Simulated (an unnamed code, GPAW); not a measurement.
# How KS3Br (model structure) absorbs and reflects light, part 3 of 3

Wanted: where KS3Br (model structure) starts to absorb, how strongly, and its refractive index. The cell was made here by substitution or stacking, whether or not such a phase is known. It was built so: All I replaced by Br and O replaced by S in the R3m structure of KIO3. The cell is first relaxed with the unnamed code.

GPAW 26.7.0; DFT, RPBE, plane-wave PAW (GPAW data sets), scalar-relativistic, RPA, optical limit.

So far. Step 3 (Ground state): There is a gap, 1.65 eV on this mesh (points off the mesh can give less), so no carriers' term is needed.

## Step 5: Dielectric function, RPA

Local fields let the induced charge screen the field inside the cell, which as a rule lowers ε, most along directions where the density is uneven.

This step: DFT, RPBE, plane-wave PAW (GPAW data sets), scalar-relativistic, RPA, optical limit (GPAW 26.7.0).

Contents of df.py:

```python
from gpaw.response.df import DielectricFunction

df = DielectricFunction('full.gpw', frequencies={'type': 'nonlinear', 'domega0': 0.03, 'omega2': 8},
                        ecut=50,
                        eta=0.2,
                        nbands=80,
                        txt='df.txt')
for direction in ['x', 'z']:
    df.get_dielectric_function(xc='RPA', direction=direction, filename=f'df_{direction}.csv')
```

On the command line:

```
OMP_NUM_THREADS=1 python df.py
```

Numbers of over 12 decimals in the logs are rounded to 6 here.

Output:

```text
Using integrator: PointIntegrator
NonLinearFrequencyDescriptor(from 0.000 to 54.791 eV, 477 points)
Nonperiodic BCs:  [False False False]
Using integrator: PointIntegrator
NonLinearFrequencyDescriptor(from 0.000 to 54.791 eV, 477 points)
Nonperiodic BCs:  [False False False]

Calculating chi0 body with:
    Ground state adapter containing:
    Number of spins: 1
    Number of kpoints: 216
    Number of irreducible kpoints: 32
    Number of completely occupied states: 17
    Number of partially occupied states: 17

    Linear response parametrization:
    q_c: [0.0, 0.0, 0.0]
    Number of frequency points: 477
    Planewave cutoff: 50.0
    Number of bands: 80
    Number of planewaves: 167
    Broadening (eta): 0.2

Integrating chi0 body.

Symmetries of q_c:
    Direct symmetries (Uq -> q): 6
    Indirect symmetries (TUq -> q): 6
In total 12 allowed symmetries.

32 groups of equivalent kpoints. 85.185185% reduction.

Integral kind: spectral function

Calculating chi0 optical extensions with:
    Ground state adapter containing:
    Number of spins: 1
    Number of kpoints: 216
    Number of irreducible kpoints: 32
    Number of completely occupied states: 17
    Number of partially occupied states: 17

    Linear response parametrization:
    Number of frequency points: 477
    Planewave cutoff: 50.0
    Number of bands: 80
    Number of planewaves: 167
    Broadening (eta): 0.2
Integrating chi0 head and wings.

Symmetries of q_c:
    Direct symmetries (Uq -> q): 6
    Indirect symmetries (TUq -> q): 6
In total 12 allowed symmetries.

32 groups of equivalent kpoints. 85.185185% reduction.

Integral kind: spectral function wings
```

Numbers from this step:

```
electronic dielectric constant ε∞, mean over x, y and z (by symmetry where fewer were run) : 2.912
main peak of Im epsilon, first axis                                                        : 2.993 eV
```

Some rows of df_x.csv (energy; Re and Im without local fields; Re and Im with them):

```text
0.000000, 4.339723, 0.000000, 3.268109, -0.000000
0.555532, 4.406994, 0.051741, 3.320839, 0.040797
1.143969, 4.670016, 0.149389, 3.530341, 0.121041
1.768324, 5.306667, 0.768649, 4.044960, 0.663742
2.431988, 5.887115, 1.651668, 4.426580, 1.318916
3.138794, 2.982747, 4.657137, 1.955757, 3.887725
3.893091, 1.826911, 0.821049, 0.416513, 0.744502
4.699832, 3.840099, 0.559176, 1.677419, 0.237646
5.564682, 5.627798, 5.377985, 2.185543, 0.459786
6.494155, 3.811532, 3.570290, 2.731784, 0.990845
7.495775, 2.552542, 3.645809, 1.666270, 1.652576
8.578281, -0.222949, 2.157052, 2.288975, 1.343369
9.751884, 0.378455, 1.732474, 1.385239, 1.569207
11.028587, -0.274929, 1.743141, 1.260226, 1.864240
12.422601, 0.081449, 1.303483, 0.967886, 1.328550
13.950874, 0.008539, 0.656987, 0.459239, 1.249795
15.633783, 0.349669, 0.471988, 0.474836, 0.664245
17.496047, 0.593328, 0.288721, 0.659165, 0.581323
19.567954, 0.953629, 0.488672, 0.597480, 0.411852
```

Values under the direct gap are tails of Lorentzian lines. The Im ε by photon energy; read off at these points:

| photon energy (eV) | E ∥ x | E ∥ z |
| --- | --- | --- |
| 0.00 | 0 | 0 |
| 0.50 | 0.0361 | 0.00712 |
| 1.00 | 0.0932 | 0.0166 |
| 1.50 | 0.269 | 0.0357 |
| 2.00 | 0.897 | 0.0944 |
| 2.50 | 1.54 | 0.252 |
| 3.00 | 4.03 | 0.753 |
| 3.18 | 3.82 | 0.814 |
| 3.50 | 2.82 | 0.552 |
| 4.00 | 0.552 | 0.382 |
| 4.50 | 0.252 | 0.138 |
| 5.00 | 0.277 | 0.202 |
| 5.50 | 0.452 | 0.374 |
| 6.00 | 0.482 | 0.631 |
| 6.50 | 0.999 | 0.750 |
| 7.00 | 1.49 | 1.33 |
| 7.38 | 1.81 | 1.49 |
| 7.50 | 1.64 | 1.57 |
| 7.61 | 1.42 | 1.61 |
| 8.00 | 1.12 | 1.47 |
| 8.50 | 1.20 | 1.18 |
| 8.89 | 1.78 | 1.34 |
| 9.00 | 1.73 | 1.31 |
| 9.50 | 1.68 | 1.23 |
| 10.00 | 1.43 | 1.09 |
| 10.50 | 1.46 | 1.22 |
| 11.00 | 1.86 | 1.01 |
| 11.50 | 1.56 | 1.02 |
| 12.00 | 1.36 | 0.958 |
| 12.50 | 1.34 | 0.855 |
| 13.00 | 1.54 | 0.724 |
| 13.50 | 1.41 | 0.801 |
| 14.00 | 1.24 | 0.904 |
| 14.50 | 1.04 | 0.863 |
| 15.00 | 0.859 | 0.914 |
| 15.50 | 0.677 | 0.973 |
| 16.00 | 0.639 | 0.998 |
| 16.50 | 0.598 | 0.983 |
| 17.00 | 0.551 | 0.880 |
| 17.50 | 0.582 | 0.853 |
| 18.00 | 0.582 | 0.874 |
| 18.50 | 0.569 | 0.752 |
| 19.00 | 0.482 | 0.673 |
| 19.50 | 0.417 | 0.666 |

The Re ε by photon energy:

| photon energy (eV) | E ∥ x | E ∥ z |
| --- | --- | --- |
| 0 | 3.27 | 2.20 |
| 1 | 3.46 | 2.24 |
| 2 | 3.90 | 2.38 |
| 3 | 2.80 | 2.39 |
| 4 | 0.675 | 1.95 |
| 5 | 1.94 | 2.32 |
| 6 | 2.44 | 2.48 |
| 7 | 2.39 | 2.48 |
| 8 | 1.74 | 1.67 |
| 9 | 1.77 | 1.50 |
| 10 | 1.38 | 1.46 |
| 11 | 1.30 | 1.23 |
| 12 | 0.863 | 1.09 |
| 13 | 0.852 | 1.16 |
| 14 | 0.445 | 1.24 |
| 15 | 0.344 | 1.19 |
| 16 | 0.506 | 1.02 |
| 17 | 0.600 | 0.826 |
| 18 | 0.612 | 0.768 |
| 19 | 0.546 | 0.745 |

The reflectivity at normal incidence has structure finer than the step of the table below, so its rows give means over 0.5 eV, whole bins alone (the curve runs from 0 to 19.9 eV). Peaks (eV: height): E ∥ x 3.51: 22.8, 7.32: 9.32, 11.18: 10.5, 13.43: 10.8; E ∥ z 2.82: 5.92, 7.55: 8.33, 8.89: 6.40, 10.38: 6.09, 16.44: 5.11, 18.16: 4.97.

Reflectivity at normal incidence against photon energy; means over each step:

| photon energy (eV) | E ∥ x (%) | E ∥ z (%) |
| --- | --- | --- |
| 0.5 | 8.47 | 3.83 |
| 1.0 | 9.08 | 3.95 |
| 1.5 | 10.5 | 4.21 |
| 2.0 | 11.7 | 4.61 |
| 2.5 | 15.0 | 5.39 |
| 3.0 | 19.9 | 5.57 |
| 3.5 | 21.3 | 3.37 |
| 4.0 | 5.25 | 2.99 |
| 4.5 | 1.22 | 3.36 |
| 5.0 | 2.88 | 4.40 |
| 5.5 | 4.11 | 5.42 |
| 6.0 | 5.34 | 5.77 |
| 6.5 | 7.55 | 6.92 |
| 7.0 | 8.50 | 7.99 |
| 7.5 | 7.98 | 8.18 |
| 8.0 | 5.39 | 7.24 |
| 8.5 | 6.89 | 5.75 |
| 9.0 | 8.75 | 6.09 |
| 9.5 | 8.41 | 5.54 |
| 10.0 | 7.14 | 5.02 |
| 10.5 | 7.29 | 5.59 |
| 11.0 | 9.87 | 4.39 |
| 11.5 | 9.47 | 4.47 |
| 12.0 | 8.05 | 4.22 |
| 12.5 | 7.44 | 3.51 |
| 13.0 | 9.34 | 2.63 |
| 13.5 | 10.7 | 2.96 |
| 14.0 | 10.5 | 3.59 |
| 14.5 | 10.2 | 3.51 |
| 15.0 | 9.32 | 3.79 |
| 15.5 | 6.96 | 4.30 |
| 16.0 | 5.47 | 4.64 |
| 16.5 | 4.57 | 4.95 |
| 17.0 | 3.80 | 4.50 |
| 17.5 | 3.50 | 4.24 |
| 18.0 | 3.84 | 4.76 |
| 18.5 | 3.91 | 4.38 |
| 19.0 | 3.89 | 3.52 |
| 19.5 | 3.03 | 3.34 |

Refractive index n and extinction k against photon energy:

| photon energy (eV) | n, E ∥ x | k, E ∥ x | n, E ∥ z | k, E ∥ z |
| --- | --- | --- | --- | --- |
| 0 | 1.81 | 0 | 1.48 | 0 |
| 1 | 1.86 | 0.0251 | 1.50 | 0.00554 |
| 2 | 1.99 | 0.226 | 1.54 | 0.0306 |
| 3 | 1.96 | 1.03 | 1.57 | 0.240 |
| 4 | 0.880 | 0.314 | 1.40 | 0.136 |
| 5 | 1.40 | 0.0992 | 1.53 | 0.0661 |
| 6 | 1.57 | 0.154 | 1.59 | 0.199 |
| 7 | 1.61 | 0.462 | 1.63 | 0.410 |
| 8 | 1.38 | 0.405 | 1.40 | 0.527 |
| 9 | 1.46 | 0.593 | 1.32 | 0.498 |
| 10 | 1.30 | 0.550 | 1.28 | 0.425 |
| 11 | 1.34 | 0.696 | 1.19 | 0.426 |
| 12 | 1.11 | 0.610 | 1.13 | 0.424 |
| 13 | 1.14 | 0.675 | 1.12 | 0.322 |
| 14 | 0.938 | 0.660 | 1.18 | 0.384 |
| 15 | 0.797 | 0.539 | 1.16 | 0.393 |
| 16 | 0.812 | 0.393 | 1.10 | 0.451 |
| 17 | 0.841 | 0.328 | 1.01 | 0.437 |
| 18 | 0.854 | 0.341 | 0.983 | 0.445 |
| 19 | 0.798 | 0.302 | 0.935 | 0.360 |

The Im ε, E ∥ x has structure finer than the step of the table below, so its rows give means over 0.5 eV, whole bins alone (the curve runs from 0 to 19.9 eV). Peaks (eV: height): without local fields 3.06: 4.70, 5.66: 6.21, 6.76: 4.69, 7.79: 5.61; with local fields 2.98: 4.03, 7.38: 1.81, 11.03: 1.86.

Values under the direct gap are tails of Lorentzian lines. Im ε, E ∥ x against photon energy; means over each step:

| photon energy (eV) | without local fields | with local fields |
| --- | --- | --- |
| 0.5 | 0.0467 | 0.0368 |
| 1.0 | 0.120 | 0.0968 |
| 1.5 | 0.365 | 0.308 |
| 2.0 | 1.03 | 0.881 |
| 2.5 | 2.19 | 1.76 |
| 3.0 | 4.49 | 3.83 |
| 3.5 | 2.82 | 2.67 |
| 4.0 | 0.727 | 0.625 |
| 4.5 | 0.506 | 0.263 |
| 5.0 | 0.971 | 0.286 |
| 5.5 | 4.20 | 0.436 |
| 6.0 | 3.15 | 0.518 |
| 6.5 | 3.58 | 1.02 |
| 7.0 | 3.94 | 1.50 |
| 7.5 | 3.98 | 1.59 |
| 8.0 | 4.74 | 1.12 |
| 8.5 | 2.35 | 1.26 |
| 9.0 | 2.11 | 1.72 |
| 9.5 | 1.89 | 1.66 |
| 10.0 | 1.89 | 1.45 |
| 10.5 | 2.21 | 1.49 |
| 11.0 | 1.78 | 1.81 |
| 11.5 | 1.31 | 1.59 |
| 12.0 | 1.24 | 1.38 |
| 12.5 | 1.30 | 1.36 |
| 13.0 | 1.06 | 1.52 |
| 13.5 | 0.790 | 1.41 |
| 14.0 | 0.637 | 1.23 |
| 14.5 | 0.521 | 1.04 |
| 15.0 | 0.497 | 0.859 |
| 15.5 | 0.467 | 0.690 |
| 16.0 | 0.423 | 0.639 |
| 16.5 | 0.336 | 0.597 |
| 17.0 | 0.309 | 0.556 |
| 17.5 | 0.292 | 0.579 |
| 18.0 | 0.309 | 0.581 |
| 18.5 | 0.379 | 0.561 |
| 19.0 | 0.346 | 0.485 |
| 19.5 | 0.464 | 0.416 |

From ε follow the optical constants at some laser and lamp lines:

| wavelength (nm) | n x | k x | R (%) x | 1/α x | n z | k z | R (%) z | 1/α z |
| --- | --- | --- | --- | --- | --- | --- | --- | --- |
| 800 | 1.97 | 0.079 | 10.7 | 804 nm | 1.52 | 0.013 | 4.2 | 4.9 µm |
| 633 | 1.99 | 0.225 | 11.5 | 223 nm | 1.54 | 0.029 | 4.5 | 1.7 µm |
| 532 | 2.07 | 0.273 | 12.9 | 155 nm | 1.58 | 0.056 | 5.1 | 757 nm |
| 450 | 2.24 | 0.720 | 18.7 | 50 nm | 1.62 | 0.156 | 5.9 | 230 nm |
| 405 | 1.88 | 1.064 | 20.2 | 30 nm | 1.54 | 0.254 | 5.5 | 127 nm |
| 365 | 1.42 | 1.187 | 21.8 | 24 nm | 1.39 | 0.248 | 3.7 | 117 nm |
| 248 | 1.40 | 0.099 | 2.9 | 199 nm | 1.53 | 0.066 | 4.4 | 299 nm |

Below the direct gap, k and the depth come from the tails of the Lorentzian lines, not from transitions.

Rows near the edge hang on the gap, which this functional as a rule makes too small, and phonon-assisted absorption is left out.

## Step 6: What came out

```yaml
electronic_dielectric_constant_eps_infinity_mean_over_x_y_and_z_by_symmetry_where_fewer_were_run_rpa: 2.91
main_peak_of_im_epsilon_first_axis: 2.99 eV
```

In words: At this level (RPBE, RPA) KS3Br has a mean ε∞ = 2.91 and n = 1.84 at 1550 nm (E ∥ x), and Im ε peaks at 3.0 eV (E ∥ x). The cell grew by 38.3 % in volume. On the mesh the gap is 1.65 eV and the least direct gap 1.82 eV, so on this mesh the band edges lie at different points. Local fields change the static value along x from 4.34 to 3.27 (-25 %). Distinct maxima of Im ε, read by a parabola through the highest points, lie at 2.99 eV (4.0), 7.37 eV (1.8), 8.88 eV (1.8) and 11.04 eV (1.9) for E ∥ x. The static values by axis are 3.27 (x), 2.20 (z). Excitons and phonon-assisted transitions are missing; RPBE gaps are as a rule too small, which pulls the onset down and ε∞ up. The sum runs over mesh points, so small or evenly spaced maxima can still be ripples of the mesh. The cell grew by 38 % in the relaxation, which can come from the guessed start or, where layers or molecules are weakly bound, from the missing dispersion term; a larger cell lowers ε. Besides steps told in other documents, this task had 1 run with a known fault of program or setting; those not told in a step above aren't shown.

[Machine, clock and banner lines and Python warnings are left out of the logs.]

[Logs are printed without paths, hosts, clocks, repeated set-up lines and the standing remarks that a program may print on its own settings, such as how far it seeks lower states.]

[Hosts, paths, dates, database ids (printed as entryN), source tags and the programs' standing remarks are cut or masked in the printed files.]
